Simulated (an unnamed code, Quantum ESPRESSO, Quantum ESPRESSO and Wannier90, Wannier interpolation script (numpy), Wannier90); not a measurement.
## InSb: spin Hall conductivity from Wannier functions

How well does InSb turn a charge current into a spin current?

Program: Quantum ESPRESSO and Wannier90. Level of theory: PBE, plane waves, spinors with spin–orbit coupling; Wannier interpolation. Results are calculated unless marked as measured.

## (1) The starting structure

The structure is tetragonal, space group I-4m2 (No. 119). Conventional cell: a = 5.889 Å, b = 5.889 Å, c = 3.273 Å, α = 90.00°, β = 90.00°, γ = 90.00°. In has 4 Sb at 3.06 Å and 2 In at 3.27 Å nearest. Sb has 4 In at 3.06 Å and 2 Sb at 3.27 Å nearest. Farther neighbours are not listed.

Structure file:

```cif
data_structure
_symmetry_space_group_name_H-M 'P 1'
_symmetry_Int_Tables_number 1
_cell_length_a 4.4745
_cell_length_b 4.4745
_cell_length_c 4.4745
_cell_angle_alpha 97.686
_cell_angle_beta 97.686
_cell_angle_gamma 137.097
_cell_volume 56.76
loop_
_atom_site_label
_atom_site_type_symbol
_atom_site_fract_x
_atom_site_fract_y
_atom_site_fract_z
_atom_site_occupancy
In1 In 0.25000 0.75000 0.50000 1
Sb2 Sb 0.00000 0.00000 0.00000 1
```

The cell is taken from the Materials Project. The cell comes from a database of computed structures and need not be a phase that has been made.

## (2) Self-consistent run

A spin Hall current needs spin–orbit coupling here, so the states are spinors from the start. The run fixes the density and the energy scale for the windows of the Wannier step.

Input file scf.in:

```
&control
  calculation = 'scf', prefix = 'w', outdir = './tmp', pseudo_dir = './pseudo'
/
&system
  ibrav = 0, nat = 2, ntyp = 2
  ecutwfc = 68
  occupations = 'smearing', smearing = 'fd', degauss = 0.003675
  nbnd = 39
  noncolin = .true., lspinorb = .true.
/
&electrons
  conv_thr = 1e-09, mixing_beta = 0.4, mixing_mode = 'plain', electron_maxstep = 100
/
CELL_PARAMETERS angstrom
 -2.94474000 2.94474000 1.63637700
 2.94474000 -2.94474000 1.63637700
 2.94474000 2.94474000 -1.63637700
ATOMIC_SPECIES
 In 1.0 In.upf
 Sb 1.0 Sb.upf
ATOMIC_POSITIONS crystal
 In 0.25000000 0.75000000 0.50000000
 Sb 0.00000000 0.00000000 0.00000000
K_POINTS automatic
 7 7 7 0 0 0
```

Launch:

```
OMP_NUM_THREADS=1 mpirun -n 2 pw.x -nk 2 -in scf.in > scf.out
```

The program printed:

```text
[excerpt: banner, timings and solver notes left out]
Program PWSCF v.7.5 starts
     bravais-lattice index     =            0
     lattice parameter (alat)  =       8.4555  a.u.
     unit-cell volume          =     383.0310 (a.u.)^3
     number of atoms/cell      =            2
     number of atomic types    =            2
     number of electrons       =        28.00
     number of Kohn-Sham states=           39
     kinetic-energy cutoff     =      68.0000  Ry
     charge density cutoff     =     272.0000  Ry
     scf convergence threshold =      1.0E-09
     mixing beta               =       0.4000
     number of iterations used =            8  plain     mixing
     Exchange-correlation= PBE
                           (   1   4   3   4   0   0   0)
     Non magnetic calculation with spin-orbit
     celldm(1)=   8.455488  celldm(2)=   0.000000  celldm(3)=   0.000000
     celldm(4)=   0.000000  celldm(5)=   0.000000  celldm(6)=   0.000000
     crystal axes: (cart. coord. in units of alat)
               a(1) = (  -0.658123   0.658123   0.365716 )
               a(2) = (   0.658123  -0.658123   0.365716 )
               a(3) = (   0.658123   0.658123  -0.365716 )
     reciprocal axes: (cart. coord. in units 2 pi/alat)
               b(1) = (  0.000000  0.759736  1.367182 )
               b(2) = (  0.759736  0.000000  1.367182 )
               b(3) = (  0.759736  0.759736  0.000000 )
     PseudoPot. # 1 for In read from file:
     ./pseudo/In.upf
     Pseudo is Norm-conserving + core correction, Zval = 13.0
     Generated using ONCVPSP code by D. R. Hamann
     PseudoPot. # 2 for Sb read from file:
     ./pseudo/Sb.upf
     Pseudo is Norm-conserving + core correction, Zval = 15.0
     Generated using ONCVPSP code by D. R. Hamann
     atomic species   valence    mass     pseudopotential
     In               13.00     1.00000     In( 1.00)
     Sb               15.00     1.00000     Sb( 1.00)
      8 Sym. Ops. (no inversion) found
   Cartesian axes
     site n.     atom                  positions (alat units)
         1        In     tau(   1) = (   0.6581231   0.0000000   0.1828578  )
         2        Sb     tau(   2) = (   0.0000000   0.0000000   0.0000000  )
     number of k points=    40  Fermi-Dirac smearing, width (Ry)=  0.0037
                       cart. coord. in units 2pi/alat
        k(    1) = (   0.0000000   0.0000000   0.0000000), wk =   0.0029155
        k(    2) = (   0.1085338   0.1085338   0.0000000), wk =   0.0116618
[... cut ...]
   -18.1980 -18.1980  -4.9192  -4.9154  -4.8742  -4.8683  -4.0813  -4.0761
    -4.0477  -4.0402  -3.9429  -3.9414   0.0446   0.0451   4.2552   4.2641
     6.4012   6.4031   9.5385   9.5692  13.6250  13.8439  14.4568  14.7102
    16.4472  16.5027  17.0929  17.1022  18.8692  18.8735  20.6702
          k = 0.1085 0.5427 0.0000 (  3635 PWs)   bands (ev):
   -19.4764 -19.4763 -19.4412 -19.4411 -18.2493 -18.2492 -18.2054 -18.2051
   -18.1975 -18.1974  -4.9173  -4.9149  -4.8802  -4.8754  -4.0786  -4.0759
    -4.0572  -4.0501  -3.9393  -3.9386   0.4823   0.4832   3.7560   3.7657
     6.5936   6.6018   8.0463   8.0735  13.6051  13.6805  15.6479  15.8620
    16.2864  16.4448  17.4826  17.5189  20.3543  20.3752  21.0319
          k =-0.0000-0.0000 1.1719 (  3644 PWs)   bands (ev):
   -19.4723 -19.4723 -19.4421 -19.4421 -18.2409 -18.2409 -18.2096 -18.2096
   -18.1974 -18.1974  -4.8961  -4.8961  -4.8860  -4.8860  -4.0678  -4.0678
    -4.0575  -4.0575  -3.9558  -3.9558   1.2124   1.2124   5.1281   5.1281
     5.8835   5.8835   6.0119   6.0119  10.8565  10.8565  17.0022  17.0022
    18.5899  18.5899  18.8408  18.8408  21.1364  21.1365  21.6597
          k =-0.0000 0.6512-0.0000 (  3644 PWs)   bands (ev):
   -19.4766 -19.4765 -19.4412 -19.4411 -18.2495 -18.2495 -18.2056 -18.2054
   -18.1972 -18.1972  -4.9161  -4.9150  -4.8889  -4.8859  -4.0772  -4.0757
    -4.0685  -4.0640  -3.9353  -3.9352   0.8651   0.8654   4.4002   4.4144
     5.7302   5.7333   6.4888   6.5050  13.5098  13.5348  15.6707  15.6995
    18.2833  18.2970  18.8754  18.8840  21.8947  21.9073  22.3480
     the Fermi energy is    10.1188 ev
!    total energy              =    -314.69125574 Ry
     estimated scf accuracy    <          4.0E-11 Ry
     smearing contrib. (-TS)   =      -0.00040100 Ry
     internal energy E=F+TS    =    -314.69085475 Ry
     The total energy is F=E-TS. E is the sum of the following terms:
     one-electron contribution =    -105.83088922 Ry
     hartree contribution      =      71.52143180 Ry
     xc contribution           =     -85.47326987 Ry
     ewald contribution        =    -194.90812745 Ry
     convergence has been achieved in   9 iterations
     XML data file, charge density, pseudopotentials, collected wavefunctions
     Called by init_run:
     Called by electrons:
     Called by c_bands:
     Called by *egterg:
     Called by h_psi:
                                        0.00s GPU  (     888 calls)
     General routines
     Parallel routines
=------------------------------------------------------------------------------=
   JOB DONE.
=------------------------------------------------------------------------------=
=------------------------------------------------------------------------------=
   JOB DONE.
=------------------------------------------------------------------------------=
```

The job ended after 1.7 min (2 MPI ranks of Arm Neoverse V2, shared host; 3.4 min of CPU time).

Numbers from this step:

| Property | Result |
| --- | --- |
| Fermi energy | 10.12 eV |

The run, held to time reversal, converged; its Fermi energy lies at 10.12 eV on this program's zero.

## (3) Reference path

A path that lies mostly off the mesh serves as the test of the interpolation.

Input file bands.in:

```
&control
  calculation = 'bands', prefix = 'w', outdir = './tmp', pseudo_dir = './pseudo', verbosity = 'low'
/
&system
  ibrav = 0, nat = 2, ntyp = 2
  ecutwfc = 68
  occupations = 'smearing', smearing = 'fd', degauss = 0.003675
  nbnd = 39
  noncolin = .true., lspinorb = .true.
/
&electrons
  conv_thr = 1e-09, mixing_beta = 0.4, mixing_mode = 'plain', electron_maxstep = 100, diago_full_acc = .true.
/
CELL_PARAMETERS angstrom
 -2.94474000 2.94474000 1.63637700
 2.94474000 -2.94474000 1.63637700
 2.94474000 2.94474000 -1.63637700
ATOMIC_SPECIES
 In 1.0 In.upf
 Sb 1.0 Sb.upf
ATOMIC_POSITIONS crystal
 In 0.25000000 0.75000000 0.50000000
 Sb 0.00000000 0.00000000 0.00000000
K_POINTS crystal_b
6
 0.00000000 0.00000000 0.00000000 10
 -0.50000000 0.50000000 -0.00000000 10
 -0.50000000 0.50000000 0.50000000 10
 0.00000000 0.00000000 0.00000000 10
 -0.32719921 -0.32719921 0.32719921 10
 -0.67280079 0.32719921 0.67280079 10
```

Launch:

```
OMP_NUM_THREADS=1 mpirun -n 2 pw.x -nk 2 -in bands.in > bands.out
```

The program printed:

```text
[excerpt: banner, timings and solver notes left out]
[banner, memory and clock lines left out]
     bravais-lattice index     =            0
     lattice parameter (alat)  =       8.4555  a.u.
     unit-cell volume          =     383.0310 (a.u.)^3
     number of atoms/cell      =            2
     number of atomic types    =            2
     number of electrons       =        28.00
     number of Kohn-Sham states=           39
     kinetic-energy cutoff     =      68.0000  Ry
     charge density cutoff     =     272.0000  Ry
     Exchange-correlation= PBE
[...]
15.0555  15.0594  15.5355  15.5583  18.6006  18.6023  21.2696
          k = 0.7597-0.0000-0.4725 (  3596 PWs)   bands (ev):
   -19.4595 -19.4595 -19.4430 -19.4430 -18.2219 -18.2219 -18.2122 -18.2122
   -18.1952 -18.1952  -4.8824  -4.8824  -4.8591  -4.8591  -4.0642  -4.0642
    -4.0037  -4.0037  -3.9768  -3.9768   2.0612   2.0612   6.0803   6.0803
     7.1711   7.1711   7.3588   7.3588   7.5057   7.5057  13.5508  13.5508
    15.6019  15.6019  15.8160  15.8160  18.8639  18.8639  21.7255
     XML data file, pseudopotentials, collected wavefunctions
                                        0.00s GPU  (    2898 calls)
                                        0.00s GPU  (    2898 calls)
```

It took 2.5 min on 2 MPI ranks.

## (4) States on the Wannier mesh

This interface needs every point of a uniform mesh, without symmetry, and many empty states for the outer window.

Input file nscf.in:

```
&control
  calculation = 'nscf', prefix = 'w', outdir = './tmp', pseudo_dir = './pseudo', verbosity = 'low'
/
&system
  ibrav = 0, nat = 2, ntyp = 2
  ecutwfc = 68
  occupations = 'smearing', smearing = 'fd', degauss = 0.003675
  nbnd = 46
  noncolin = .true., lspinorb = .true.
  nosym = .true., noinv = .true.
/
&electrons
  conv_thr = 1e-09, mixing_beta = 0.4, mixing_mode = 'plain', electron_maxstep = 100, diago_full_acc = .true.
/
CELL_PARAMETERS angstrom
 -2.94474000 2.94474000 1.63637700
 2.94474000 -2.94474000 1.63637700
 2.94474000 2.94474000 -1.63637700
ATOMIC_SPECIES
 In 1.0 In.upf
 Sb 1.0 Sb.upf
ATOMIC_POSITIONS crystal
 In 0.25000000 0.75000000 0.50000000
 Sb 0.00000000 0.00000000 0.00000000
K_POINTS crystal
125
 0.0000000000 0.0000000000 0.0000000000 0.00800000
 0.0000000000 0.0000000000 0.2000000000 0.00800000
 0.0000000000 0.0000000000 0.4000000000 0.00800000
 ... (the rest of the uniform mesh)
```

Launch:

```
OMP_NUM_THREADS=1 mpirun -n 2 pw.x -nk 2 -in nscf.in > nscf.out
```

The program printed:

```text
[excerpt: banner, timings and solver notes left out]
[banner, memory and clock lines left out]
     bravais-lattice index     =            0
     lattice parameter (alat)  =       8.4555  a.u.
     unit-cell volume          =     383.0310 (a.u.)^3
     number of atoms/cell      =            2
     number of atomic types    =            2
     number of electrons       =        28.00
     number of Kohn-Sham states=           46
     kinetic-energy cutoff     =      68.0000  Ry
     charge density cutoff     =     272.0000  Ry
[...]
Dense  grid:    28985 G-vectors     FFT dimensions: (  45,  45,  45)
     The potential is recalculated from file :
     ./tmp/w.save/charge-density
     Starting wfcs are   36 randomized atomic wfcs +   10 random wfcs
     Band Structure Calculation
     End of band structure calculation
     Number of k-points >= 100: set verbosity='high' to print the bands.
     the Fermi energy is    10.2222 ev
     (compare with:    10.1188 eV, computed in scf)
     XML data file, pseudopotentials, collected wavefunctions
                                        0.00s GPU  (    4068 calls)
                                        0.00s GPU  (    4068 calls)
```

It took 7.8 min on 2 MPI ranks; 16 min of CPU time.

## (5) The interface to Wannier90

Overlaps between neighbouring points give spreads and the position operator; the spin matrices serve the spin current.

Input file pw2wan.in:

```
&inputpp
  outdir = './tmp', prefix = 'w', seedname = 'w'
  write_mmn = .true., write_amn = .true., write_spn = .true., spn_formatted = .true.
/
```

Launch:

```
OMP_NUM_THREADS=1 mpirun -n 2 pw2wannier90.x -in pw2wan.in > pw2wannier90.out
```

The program printed:

```text
[excerpt: banner, timings and solver notes left out]
[banner, memory and clock lines left out]
     Reading nscf_save data
     ./tmp/w.save/
     IMPORTANT: XC functional enforced from input :
     Exchange-correlation= PBE
                           (   1   4   3   4   0   0   0)
     Any further DFT definition will be discarded
     Please, verify this is what you really want
     Reading collected, re-writing distributed wavefunctions
      Spin CASE ( non-collinear )
  Wannier mode is: standalone
  -----------------
  *** Reading nnkp
  -----------------
[...]
0.658123    0.000000    0.182858  1  1  1    1.000000
[... cut ...]
  *** Compute  A projections
  Number of local k points =      125
  AMN calculated
  ---------------
  *** Compute  M
  ---------------
  Number of local k points =      125
  MMN calculated
  ------------------
  *** Compute  Spin
  ------------------
  Number of local k points =      125
  SPIN calculated
  *** Orbital terms are not computed
  *** SHC terms are not computed
  ----------------
  *** Write bands
  ----------------
  *** Plot info is not printed
  *** Parity info is not printed
  ------------
  *** Stop pp
  ------------
     Internal routines:
     Internal routines:
```

It took 55 s on 2 MPI ranks.

## (6) Wannier90

The subspace is chosen for smoothness across the zone with the frozen states kept; with no localisation steps the functions are the projections of the trial orbitals on that subspace.

Input file w.win:

```
num_wann = 16
num_bands = 26
exclude_bands = 1-20
dis_win_max = 21.05
dis_froz_max = 13.12
dis_num_iter = 100
dis_conv_tol = 1e-7
dis_mix_ratio = 0.8
num_iter = 0
conv_tol = 1e-6
conv_window = 4
num_print_cycles = 50
guiding_centres = true
spinors = true
spn_formatted = true
write_u_matrices = true
begin projections
f=0.250000,0.750000,0.500000:s;p
f=0.000000,0.000000,0.000000:s;p
end projections
begin unit_cell_cart
ang
 -2.94474000 2.94474000 1.63637700
 2.94474000 -2.94474000 1.63637700
 2.94474000 2.94474000 -1.63637700
end unit_cell_cart
begin atoms_frac
In 0.25000000 0.75000000 0.50000000
Sb 0.00000000 0.00000000 0.00000000
end atoms_frac
mp_grid = 5 5 5
begin kpoints
 0.0000000000 0.0000000000 0.0000000000
 0.0000000000 0.0000000000 0.2000000000
 0.0000000000 0.0000000000 0.4000000000
 ... (the rest of the uniform mesh)
end kpoints
```

Launch:

```
OMP_NUM_THREADS=1 mpirun -n 2 wannier90.x w > wannier90.out
```

The program printed:

```text
[excerpt: banners, tables of k-points and intermediate centres left out]
                                    SYSTEM
                                    ------
                              Lattice Vectors (Ang)
                    a_1    -2.944740   2.944740   1.636377
                    a_2     2.944740  -2.944740   1.636377
                    a_3     2.944740   2.944740  -1.636377
                   Unit Cell Volume:      56.75933  (Ang^3)
                        Reciprocal-Space Vectors (Ang^-1)
                    b_1     0.000000   1.066849   1.919846
                    b_2     1.066849   0.000000   1.919846
                    b_3     1.066849   1.066849  -0.000000
 *----------------------------------------------------------------------------*
 |   Site       Fractional Coordinate          Cartesian Coordinate (Ang)     |
 +----------------------------------------------------------------------------+
 | in   1   0.25000   0.75000   0.50000   |    2.94474  -0.00000   0.81819    |
 | sb   1   0.00000   0.00000   0.00000   |    0.00000   0.00000   0.00000    |
 *----------------------------------------------------------------------------*
                                ------------
                                K-POINT GRID
                                ------------
             Grid size =  5 x  5 x  5      Total points =  125
 *---------------------------------- MAIN ------------------------------------*
 |  Number of Wannier Functions               :                16             |
 |  Number of Objective Wannier Functions     :                16             |
 |  Number of input Bloch states              :                26             |
[... cut ...]
                   ------------------------------------------
 +---------------------------------------------------------------------+<-- DIS
 |  Iter     Omega_I(i-1)      Omega_I(i)      Delta (frac.)    Time   |<-- DIS
 +---------------------------------------------------------------------+<-- DIS
[... further iterations ...]
             <<<      Delta < 1.000E-07  over  3 iterations     >>>
             <<< Disentanglement convergence criteria satisfied >>>
        Final Omega_I    30.81038747 (Ang^2)
 +----------------------------------------------------------------------------+
 Writing checkpoint file w.chk... done
 *------------------------------- WANNIERISE ---------------------------------*
[... further iterations ...]
 | Iter  Delta Spread     RMS Gradient      Spread (Ang^2)  |<-- CONV
 +--------------------------------------------------------------------+<-- CONV
 Initial State
      0     0.455E+02     0.0000000000       45.5392004593  <-- CONV
 Final State
  WF centre and spread    1  (  2.944740,  0.000000,  0.818188 )     2.23221634
  WF centre and spread    2  (  2.944740,  0.000000,  0.818189 )     2.23221634
  WF centre and spread    3  (  2.944740, -0.000000,  0.818189 )     3.36382496
  WF centre and spread    4  (  2.944740,  0.000000,  0.818189 )     3.36382496
  WF centre and spread    5  (  2.944740,  0.000000,  0.987555 )     3.74000994
  WF centre and spread    6  (  2.944740, -0.000000,  0.987555 )     3.74000994
  WF centre and spread    7  (  2.944740,  0.000000,  0.648822 )     3.74000994
  WF centre and spread    8  (  2.944740, -0.000000,  0.648822 )     3.74000994
  WF centre and spread    9  ( -0.000000,  0.000000, -0.000000 )     1.66048999
  WF centre and spread   10  (  0.000000,  0.000000,  0.000000 )     1.66048998
  WF centre and spread   11  ( -0.000000, -0.000000, -0.000000 )     2.41116704
  WF centre and spread   12  (  0.000000,  0.000000,  0.000000 )     2.41116704
  WF centre and spread   13  ( -0.000000,  0.000000, -0.096837 )     2.81094101
  WF centre and spread   14  ( -0.000000,  0.000000, -0.096837 )     2.81094101
  WF centre and spread   15  ( -0.000000,  0.000000,  0.096837 )     2.81094101
  WF centre and spread   16  (  0.000000, -0.000000,  0.096837 )     2.81094101
  Sum of centres and spreads ( 23.557920,  0.000000,  6.545508 )    45.53920046
         Spreads (Ang^2)       Omega I      =    30.810387468
        ================       Omega D      =     0.171605619
                               Omega OD     =    14.557207373
    Final Spread (Ang^2)       Omega Total  =    45.539200459
 Writing checkpoint file w.chk... done
 *---------------------------------------------------------------------------*
 |                               PLOTTING                                    |
 *---------------------------------------------------------------------------*
 All done: wannier90 exiting
```

Numbers from this step:

| Quantity | Value |
| --- | --- |
| gauge-invariant spread | 30.81 Å² |
| diagonal spread | 0.1716 Å² |
| off-diagonal spread | 14.56 Å² |
| total spread | 45.54 Å² |

(Continued in part 2 of 2.)

[Logs and program files are shortened in this print: banners, set-up blocks, solver, clock and traceback lines can be left out without a mark of their own.]

[Logs are printed without paths, hosts, clocks, repeated set-up lines and the standing remarks that a program may print on its own settings, such as how far it seeks lower states.]

[Hosts, paths, dates, database ids (printed as entryN), source tags and the programs' standing remarks are cut or masked in the printed files.]

[Where a cell is said to come from a database of computed structures, the database is the Materials Project.]

[Lattice constants of own cells that a recipe calls measured were typed without a cited source.]
